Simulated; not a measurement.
# Magnetic state of MgMn2O4 from several starts

Does MgMn2O4 prefer parallel or opposed moments?

Calculated with an electronic-structure code; PBEsol with U = 3.2 eV on Mn d; plane-wave spin-polarised DFT, collinear, default PAW files, self-consistent single point.

Most raw output is cut from this account.

In doubt: warnings of the run leave room for a lower electronic state (step 2), so energies may not be the lowest and differences between runs may mislead.

## Step 1: Starting point

Symmetry: P-1, No. 2, triclinic system. Conventional cell: a = 2.900 Å, b = 5.231 Å, c = 5.498 Å, α = 78.14°, β = 89.99°, γ = 74.02°. Mg has 6 O at 2.11 to 2.13 Å nearest. Nearest to Mn lie 6 O at 1.95 to 2.43 Å. Nearest to O lie 3 Mn at 2.00 to 2.43 Å and 2 Mg at 2.12 to 2.13 Å. Nearest to O lie 3 Mn at 1.95 to 2.22 Å and 1 Mg at 2.11 Å. Farther neighbours and most contacts between anions are not listed.

## Step 2: Run 1 (ferro ++)

The density is converged from the given moments; the state reached depends on that start.

All moments start parallel, the simplest order.

The input, input.yaml:

```yaml
crystal:
  lattice:
    - [2.9002059306, 0.0, 0.0]
    - [1.4400389511, 5.029000298, 0.0]
    - [0.0006910716, 1.1753691332, 5.3708909901]
  atoms:
    - { symbol: Mg, position: [0.5, 0.5, 0.0] }
    - { symbol: Mn, position: [0.72306318, 0.05389161, 0.73470597], spin: 4.5 }
    - { symbol: Mn, position: [0.27693682, 0.94610839, 0.26529403], spin: 4.5 }
    - { symbol: O, position: [0.88028262, 0.73902213, 0.13772208] }
    - { symbol: O, position: [0.34254945, 0.81496343, 0.67643357] }
    - { symbol: O, position: [0.11971738, 0.26097787, 0.86227792] }
    - { symbol: O, position: [0.65745055, 0.18503657, 0.32356643] }
magnetization:
  spin_polarized: true
kpoints:
  mp_grid: { grid: [8, 6, 4] }
hamiltonian:
  xc: pbesol
  hubbard:
    sites: [{ species: Mn, l: d, u_eff: 3.2 }]
    projectors: ortho-atomic
scf:
  occupations: { method: fermi_dirac, width: 0.1 }
checkpoint:
  write: ground.run
  compress: false
  write_wavefunctions: false
  write_every: 100000
```

On the command line:

```sh
$ dft run input.yaml --threads 4 --pin off --max-ram 8192MiB --backend cpu --events-out ev --progress --plain --runs-dir out
```

The job ended after 20 s (4 threads of Arm Neoverse V2, shared host; peak memory 0.88 GiB).

Site moment by atom:

```
atom  site moment (μB)
 Mg1              0.00
 Mn2              3.38
 Mn3              3.38
  O4              0.03
  O5             -0.02
  O6              0.03
  O7             -0.02
```

The run ends ferromagnetic, with moments up to 3.38 μB.

## Step 3: Run 2 (antiferro q=(1/2,1/2,0) +−−+)

Wavevectors q are in fractions of the reciprocal vectors of the first cell as typed.

Opposed moments come next.

The shells start from the occupation matrices of the lowest run so far, in the hope that the orders share one orbital state.

This order needs a doubled cell of 14 atoms.

The input, input.yaml:

```yaml
crystal:
  lattice:
    - [5.8004118612, 0.0, 0.0]
    - [4.3402448817, 5.029000298, 0.0]
    - [0.0006910716, 1.1753691332, 5.3708909901]
  atoms:
    - { symbol: Mg, position: [0.0, 0.5, 0.0] }
    - { symbol: Mg, position: [0.5, 0.5, 0.0] }
    - { symbol: Mn, position: [0.334585785, 0.05389161, 0.73470597], spin: 4.5 }
    - { symbol: Mn, position: [0.834585785, 0.05389161, 0.73470597], spin: -4.5 }
    - { symbol: Mn, position: [0.665414215, 0.94610839, 0.26529403], spin: -4.5 }
    - { symbol: Mn, position: [0.165414215, 0.94610839, 0.26529403], spin: 4.5 }
    - { symbol: O, position: [0.070630245, 0.73902213, 0.13772208] }
    - { symbol: O, position: [0.570630245, 0.73902213, 0.13772208] }
    - { symbol: O, position: [0.76379301, 0.81496343, 0.67643357] }
    - { symbol: O, position: [0.26379301, 0.81496343, 0.67643357] }
    - { symbol: O, position: [0.929369755, 0.26097787, 0.86227792] }
    - { symbol: O, position: [0.429369755, 0.26097787, 0.86227792] }
    - { symbol: O, position: [0.23620699, 0.18503657, 0.32356643] }
    - { symbol: O, position: [0.73620699, 0.18503657, 0.32356643] }
magnetization:
  spin_polarized: true
kpoints:
  mp_grid: { grid: [5, 5, 4] }
hamiltonian:
  xc: pbesol
  hubbard:
    occupation_matrices:
      a1_more:
        matrix:
          - [0.9898, -0.0005, -0.0051, 0.0014, 0.0013]
          - [-0.0005, 0.9438, -0.0003, -0.0001, 0.1472]
          - [-0.0051, -0.0003, 0.9939, 0.0014, 0.0008]
          - [0.0014, -0.0001, 0.0014, 0.9965, 0.0002]
          - [0.0013, 0.1472, 0.0008, 0.0002, 0.5943]
      a1_less:
        matrix:
          - [0.1349, 0.0, 0.0259, -0.0144, -0.0005]
          - [0.0, 0.0979, 0.0003, 0.0, -0.0679]
          - [0.0259, 0.0003, 0.081, 0.0024, -0.0002]
          - [-0.0144, 0.0, 0.0024, 0.0856, -0.0001]
          - [-0.0005, -0.0679, -0.0002, -0.0001, 0.2503]
      a2_more:
        matrix:
          - [0.9898, -0.0005, -0.0051, 0.0014, 0.0013]
          - [-0.0005, 0.9438, -0.0003, -0.0001, 0.1472]
          - [-0.0051, -0.0003, 0.9939, 0.0014, 0.0008]
          - [0.0014, -0.0001, 0.0014, 0.9965, 0.0002]
          - [0.0013, 0.1472, 0.0008, 0.0002, 0.5943]
      a2_less:
        matrix:
          - [0.1349, 0.0, 0.0259, -0.0144, -0.0005]
          - [0.0, 0.0979, 0.0003, 0.0, -0.0679]
          - [0.0259, 0.0003, 0.081, 0.0024, -0.0002]
          - [-0.0144, 0.0, 0.0024, 0.0856, -0.0001]
          - [-0.0005, -0.0679, -0.0002, -0.0001, 0.2503]
    sites:
      - { site: 2, l: d, u_eff: 3.2, starting_ns: [{ spin: up, occupation_matrix: a1_more }, { spin: down, occupation_matrix: a1_less }] }
      - { site: 3, l: d, u_eff: 3.2, starting_ns: [{ spin: up, occupation_matrix: a1_less }, { spin: down, occupation_matrix: a1_more }] }
      - { site: 4, l: d, u_eff: 3.2, starting_ns: [{ spin: up, occupation_matrix: a2_less }, { spin: down, occupation_matrix: a2_more }] }
      - { site: 5, l: d, u_eff: 3.2, starting_ns: [{ spin: up, occupation_matrix: a2_more }, { spin: down, occupation_matrix: a2_less }] }
    projectors: ortho-atomic
scf:
  occupations: { method: fermi_dirac, width: 0.1 }
  lower_state_search: "off"
checkpoint:
  write: ground.run
  compress: false
  write_wavefunctions: false
  write_every: 100000
```

The job ended after 14 s (4 threads; peak memory 1.4 GiB; 56 s of CPU time).

Site moment by atom:

```
atom  site moment (μB)
 Mg1              0.00
 Mg2              0.00
 Mn3              3.34
 Mn4             -3.34
 Mn5             -3.34
 Mn6              3.34
  O7             -0.04
  O8              0.04
  O9             -0.05
 O10              0.05
 O11              0.04
 O12             -0.04
 O13              0.05
 O14             -0.05
```

The run ends antiferromagnetic, with moments up to 3.34 μB, 6.84 meV an atom below the first run in free energy.

## Step 4: Start 3: antiferro +−

A self-consistent run from these starting moments shows which magnetic state they lead to.

The shells start from the occupation matrices of the lowest run so far, in the hope that the orders share one orbital state.

The input, input.yaml:

```yaml
crystal:
  lattice:
    - [2.9002059306, 0.0, 0.0]
    - [1.4400389511, 5.029000298, 0.0]
    - [0.0006910716, 1.1753691332, 5.3708909901]
  atoms:
    - { symbol: Mg, position: [0.5, 0.5, 0.0] }
    - { symbol: Mn, position: [0.72306318, 0.05389161, 0.73470597], spin: 4.5 }
    - { symbol: Mn, position: [0.27693682, 0.94610839, 0.26529403], spin: -4.5 }
    - { symbol: O, position: [0.88028262, 0.73902213, 0.13772208] }
    - { symbol: O, position: [0.34254945, 0.81496343, 0.67643357] }
    - { symbol: O, position: [0.11971738, 0.26097787, 0.86227792] }
    - { symbol: O, position: [0.65745055, 0.18503657, 0.32356643] }
magnetization:
  spin_polarized: true
kpoints:
  mp_grid: { grid: [8, 6, 4] }
hamiltonian:
  xc: pbesol
  hubbard:
    occupation_matrices:
      a1_more:
        matrix:
          - [0.9915, 0.0009, -0.0049, 0.001, -0.002]
          - [0.0009, 0.9377, 0.0001, 0.0002, 0.1557]
          - [-0.0049, 0.0001, 0.9928, 0.0005, -0.0009]
          - [0.001, 0.0002, 0.0005, 0.9957, 0.0001]
          - [-0.002, 0.1557, -0.0009, 0.0001, 0.5858]
      a1_less:
        matrix:
          - [0.1389, 0.0007, 0.0279, -0.0132, -0.0014]
          - [0.0007, 0.1002, 0.0005, -0.0009, -0.0644]
          - [0.0279, 0.0005, 0.0891, 0.0044, -0.0005]
          - [-0.0132, -0.0009, 0.0044, 0.0925, -0.0009]
          - [-0.0014, -0.0644, -0.0005, -0.0009, 0.256]
      a2_more:
        matrix:
          - [0.9915, 0.0009, -0.0049, 0.001, -0.002]
          - [0.0009, 0.9377, 0.0001, 0.0002, 0.1557]
          - [-0.0049, 0.0001, 0.9928, 0.0005, -0.0009]
          - [0.001, 0.0002, 0.0005, 0.9957, 0.0001]
          - [-0.002, 0.1557, -0.0009, 0.0001, 0.5858]
      a2_less:
        matrix:
          - [0.1389, 0.0007, 0.0279, -0.0132, -0.0014]
          - [0.0007, 0.1002, 0.0005, -0.0009, -0.0644]
          - [0.0279, 0.0005, 0.0891, 0.0044, -0.0005]
          - [-0.0132, -0.0009, 0.0044, 0.0925, -0.0009]
          - [-0.0014, -0.0644, -0.0005, -0.0009, 0.256]
    sites:
      - { site: 1, l: d, u_eff: 3.2, starting_ns: [{ spin: up, occupation_matrix: a1_more }, { spin: down, occupation_matrix: a1_less }] }
      - { site: 2, l: d, u_eff: 3.2, starting_ns: [{ spin: up, occupation_matrix: a2_less }, { spin: down, occupation_matrix: a2_more }] }
    projectors: ortho-atomic
scf:
  occupations: { method: fermi_dirac, width: 0.1 }
  lower_state_search: "off"
checkpoint:
  write: ground.run
  compress: false
  write_wavefunctions: false
  write_every: 100000
```

The job ended after 20 s (4 threads; peak memory 0.83 GiB).

Site moment by atom:

```
atom  site moment (μB)
 Mg1              0.00
 Mn2              3.36
 Mn3             -3.36
  O4              0.05
  O5             -0.10
  O6             -0.05
  O7              0.10
```

The run ends antiferromagnetic, with moments up to 3.36 μB, 1.28 meV an atom below the first run in free energy.

## Step 5: Order 4, typed as antiferro q=(0,0,1/2) +−−+

The shells start from the occupation matrices of the lowest run so far, in the hope that the orders share one orbital state.

This order needs a doubled cell of 14 atoms.

The input, input.yaml:

```yaml
crystal:
  lattice:
    - [2.9002059306, 0.0, 0.0]
    - [1.4400389511, 5.029000298, 0.0]
    - [0.0013821432, 2.3507382664, 10.7417819802]
  atoms:
    - { symbol: Mg, position: [0.5, 0.5, 0.0] }
    - { symbol: Mg, position: [0.5, 0.5, 0.5] }
    - { symbol: Mn, position: [0.72306318, 0.05389161, 0.367352985], spin: 4.5 }
    - { symbol: Mn, position: [0.72306318, 0.05389161, 0.867352985], spin: -4.5 }
    - { symbol: Mn, position: [0.27693682, 0.94610839, 0.132647015], spin: -4.5 }
    - { symbol: Mn, position: [0.27693682, 0.94610839, 0.632647015], spin: 4.5 }
    - { symbol: O, position: [0.88028262, 0.73902213, 0.06886104] }
    - { symbol: O, position: [0.88028262, 0.73902213, 0.56886104] }
    - { symbol: O, position: [0.34254945, 0.81496343, 0.338216785] }
    - { symbol: O, position: [0.34254945, 0.81496343, 0.838216785] }
    - { symbol: O, position: [0.11971738, 0.26097787, 0.43113896] }
    - { symbol: O, position: [0.11971738, 0.26097787, 0.93113896] }
    - { symbol: O, position: [0.65745055, 0.18503657, 0.161783215] }
    - { symbol: O, position: [0.65745055, 0.18503657, 0.661783215] }
magnetization:
  spin_polarized: true
kpoints:
  mp_grid: { grid: [8, 6, 2] }
hamiltonian:
  xc: pbesol
  hubbard:
    occupation_matrices:
      a1_more:
        matrix:
          - [0.9915, 0.0009, -0.0049, 0.001, -0.002]
          - [0.0009, 0.9377, 0.0001, 0.0002, 0.1557]
          - [-0.0049, 0.0001, 0.9928, 0.0005, -0.0009]
          - [0.001, 0.0002, 0.0005, 0.9957, 0.0001]
          - [-0.002, 0.1557, -0.0009, 0.0001, 0.5858]
      a1_less:
        matrix:
          - [0.1389, 0.0007, 0.0279, -0.0132, -0.0014]
          - [0.0007, 0.1002, 0.0005, -0.0009, -0.0644]
          - [0.0279, 0.0005, 0.0891, 0.0044, -0.0005]
          - [-0.0132, -0.0009, 0.0044, 0.0925, -0.0009]
          - [-0.0014, -0.0644, -0.0005, -0.0009, 0.256]
      a2_more:
        matrix:
          - [0.9915, 0.0009, -0.0049, 0.001, -0.002]
          - [0.0009, 0.9377, 0.0001, 0.0002, 0.1557]
          - [-0.0049, 0.0001, 0.9928, 0.0005, -0.0009]
          - [0.001, 0.0002, 0.0005, 0.9957, 0.0001]
          - [-0.002, 0.1557, -0.0009, 0.0001, 0.5858]
      a2_less:
        matrix:
          - [0.1389, 0.0007, 0.0279, -0.0132, -0.0014]
          - [0.0007, 0.1002, 0.0005, -0.0009, -0.0644]
          - [0.0279, 0.0005, 0.0891, 0.0044, -0.0005]
          - [-0.0132, -0.0009, 0.0044, 0.0925, -0.0009]
          - [-0.0014, -0.0644, -0.0005, -0.0009, 0.256]
    sites:
      - { site: 2, l: d, u_eff: 3.2, starting_ns: [{ spin: up, occupation_matrix: a1_more }, { spin: down, occupation_matrix: a1_less }] }
      - { site: 3, l: d, u_eff: 3.2, starting_ns: [{ spin: up, occupation_matrix: a1_less }, { spin: down, occupation_matrix: a1_more }] }
      - { site: 4, l: d, u_eff: 3.2, starting_ns: [{ spin: up, occupation_matrix: a2_less }, { spin: down, occupation_matrix: a2_more }] }
      - { site: 5, l: d, u_eff: 3.2, starting_ns: [{ spin: up, occupation_matrix: a2_more }, { spin: down, occupation_matrix: a2_less }] }
    projectors: ortho-atomic
scf:
  occupations: { method: fermi_dirac, width: 0.1 }
  lower_state_search: "off"
checkpoint:
  write: ground.run
  compress: false
  write_wavefunctions: false
  write_every: 100000
```

Wall time 31 s (4 threads); peak memory 1.4 GiB.

The run ends antiferromagnetic, with moments up to 3.36 μB, 1.28 meV an atom above the first run in free energy.

## Step 6: Order 5, typed as antiferro q=(1/2,0,1/2) +−−+

To compare like with like, the orbital state of the lowest run so far is carried over.

This order needs a doubled cell of 14 atoms.

This run holds the same structure in another cell (a 2.900 → 5.800 Å, c 10.996 → 6.216 Å, α 78.1 → 71.9°, β 90.0 → 62.2°).

input.yaml, the sections that differ from step 5:

```yaml
crystal:
  lattice:
    - [5.8004118612, 0.0, 0.0]
    - [1.4400389511, 5.029000298, 0.0]
    - [2.9008970022, 1.1753691332, 5.3708909901]
  atoms:
    - { symbol: Mg, position: [0.25, 0.5, 0.0] }
    - { symbol: Mg, position: [0.75, 0.5, 0.0] }
    - { symbol: Mn, position: [0.994178605, 0.05389161, 0.73470597], spin: 4.5 }
    - { symbol: Mn, position: [0.494178605, 0.05389161, 0.73470597], spin: -4.5 }
    - { symbol: Mn, position: [0.005821395, 0.94610839, 0.26529403], spin: -4.5 }
    - { symbol: Mn, position: [0.505821395, 0.94610839, 0.26529403], spin: 4.5 }
    - { symbol: O, position: [0.37128027, 0.73902213, 0.13772208] }
    - { symbol: O, position: [0.87128027, 0.73902213, 0.13772208] }
    - { symbol: O, position: [0.83305794, 0.81496343, 0.67643357] }
    - { symbol: O, position: [0.33305794, 0.81496343, 0.67643357] }
    - { symbol: O, position: [0.62871973, 0.26097787, 0.86227792] }
    - { symbol: O, position: [0.12871973, 0.26097787, 0.86227792] }
    - { symbol: O, position: [0.16694206, 0.18503657, 0.32356643] }
    - { symbol: O, position: [0.66694206, 0.18503657, 0.32356643] }
kpoints:
  mp_grid: { grid: [5, 5, 4] }
# magnetization, hamiltonian, scf, checkpoint: as in step 5
```

Wall time 18 s (4 threads); peak memory 1.4 GiB; 69 s of CPU time.

The run ends antiferromagnetic, with moments up to 3.35 μB, 8.14 meV an atom below the first run in free energy.

## Step 7: Start 6: antiferro q=(0,1/2,1/2) +−+−

To compare like with like, the orbital state of the lowest run so far is carried over.

The cell is doubled to 14 atoms to hold this order.

This run holds the same structure in another cell (a 5.800 → 2.900 Å, b 5.231 → 10.462 Å, c 6.216 → 8.332 Å, α 71.9 → 40.2°, β 62.2 → 80.0°).

The input, input.yaml:

```yaml
crystal:
  lattice:
    - [2.9002059306, 0.0, 0.0]
    - [2.8800779022, 10.058000596, 0.0]
    - [1.4407300227, 6.2043694312, 5.3708909901]
  atoms:
    - { symbol: Mg, position: [0.5, 0.25, 0.0] }
    - { symbol: Mg, position: [0.5, 0.75, 0.0] }
    - { symbol: Mn, position: [0.72306318, 0.65959282, 0.73470597], spin: 4.5 }
    - { symbol: Mn, position: [0.72306318, 0.15959282, 0.73470597], spin: -4.5 }
    - { symbol: Mn, position: [0.27693682, 0.34040718, 0.26529403], spin: 4.5 }
    - { symbol: Mn, position: [0.27693682, 0.84040718, 0.26529403], spin: -4.5 }
    - { symbol: O, position: [0.88028262, 0.300650025, 0.13772208] }
    - { symbol: O, position: [0.88028262, 0.800650025, 0.13772208] }
    - { symbol: O, position: [0.34254945, 0.06926493, 0.67643357] }
    - { symbol: O, position: [0.34254945, 0.56926493, 0.67643357] }
    - { symbol: O, position: [0.11971738, 0.699349975, 0.86227792] }
    - { symbol: O, position: [0.11971738, 0.199349975, 0.86227792] }
    - { symbol: O, position: [0.65745055, 0.93073507, 0.32356643] }
    - { symbol: O, position: [0.65745055, 0.43073507, 0.32356643] }
magnetization:
  spin_polarized: true
kpoints:
  mp_grid: { grid: [8, 4, 4] }
hamiltonian:
  xc: pbesol
  hubbard:
    occupation_matrices:
      a1_more:
        matrix:
          - [0.9903, -0.0023, -0.0054, 0.0011, 0.0056]
          - [-0.0023, 0.9385, -0.002, 0.0003, 0.154]
          - [-0.0054, -0.002, 0.9925, 0.0005, 0.0048]
          - [0.0011, 0.0003, 0.0005, 0.9957, -0.0007]
          - [0.0056, 0.154, 0.0048, -0.0007, 0.5891]
      a1_less:
        matrix:
          - [0.1383, 0.0004, 0.0278, -0.0132, 0.001]
          - [0.0004, 0.1001, 0.0014, -0.0004, -0.0642]
          - [0.0278, 0.0014, 0.089, 0.0044, 0.0023]
          - [-0.0132, -0.0004, 0.0044, 0.0923, -0.0006]
          - [0.001, -0.0642, 0.0023, -0.0006, 0.2545]
      a2_more:
        matrix:
          - [0.9903, -0.0023, -0.0054, 0.0011, 0.0056]
          - [-0.0023, 0.9385, -0.002, 0.0003, 0.154]
          - [-0.0054, -0.002, 0.9925, 0.0005, 0.0048]
          - [0.0011, 0.0003, 0.0005, 0.9957, -0.0007]
          - [0.0056, 0.154, 0.0048, -0.0007, 0.5891]
      a2_less:
        matrix:
          - [0.1383, 0.0004, 0.0278, -0.0132, 0.001]
          - [0.0004, 0.1001, 0.0014, -0.0004, -0.0642]
          - [0.0278, 0.0014, 0.089, 0.0044, 0.0023]
          - [-0.0132, -0.0004, 0.0044, 0.0923, -0.0006]
          - [0.001, -0.0642, 0.0023, -0.0006, 0.2545]
    sites:
      - { site: 2, l: d, u_eff: 3.2, starting_ns: [{ spin: up, occupation_matrix: a1_more }, { spin: down, occupation_matrix: a1_less }] }
      - { site: 3, l: d, u_eff: 3.2, starting_ns: [{ spin: up, occupation_matrix: a1_less }, { spin: down, occupation_matrix: a1_more }] }
      - { site: 4, l: d, u_eff: 3.2, starting_ns: [{ spin: up, occupation_matrix: a2_more }, { spin: down, occupation_matrix: a2_less }] }
      - { site: 5, l: d, u_eff: 3.2, starting_ns: [{ spin: up, occupation_matrix: a2_less }, { spin: down, occupation_matrix: a2_more }] }
    projectors: ortho-atomic
scf:
  occupations: { method: fermi_dirac, width: 0.1 }
  lower_state_search: "off"
checkpoint:
  write: ground.run
  compress: false
  write_wavefunctions: false
  write_every: 100000
```

Wall time 19 s (4 threads); peak memory 1.6 GiB.

The run ends antiferromagnetic, with moments up to 3.36 μB, 2.01 meV an atom above the first run in free energy.

(Part 1 of 2 ends here.)

[Logs and program files are shortened in this print: banners, set-up blocks, solver, clock and traceback lines can be left out without a mark of their own.]

[Logs are printed without paths, hosts, clocks, repeated set-up lines and the standing remarks that a program may print on its own settings, such as how far it seeks lower states.]

[Hosts, paths, dates, database ids (printed as entryN), source tags and the programs' standing remarks are cut or masked in the printed files.]

[Where a cell is said to come from a database of computed structures, the database is the Materials Project.]
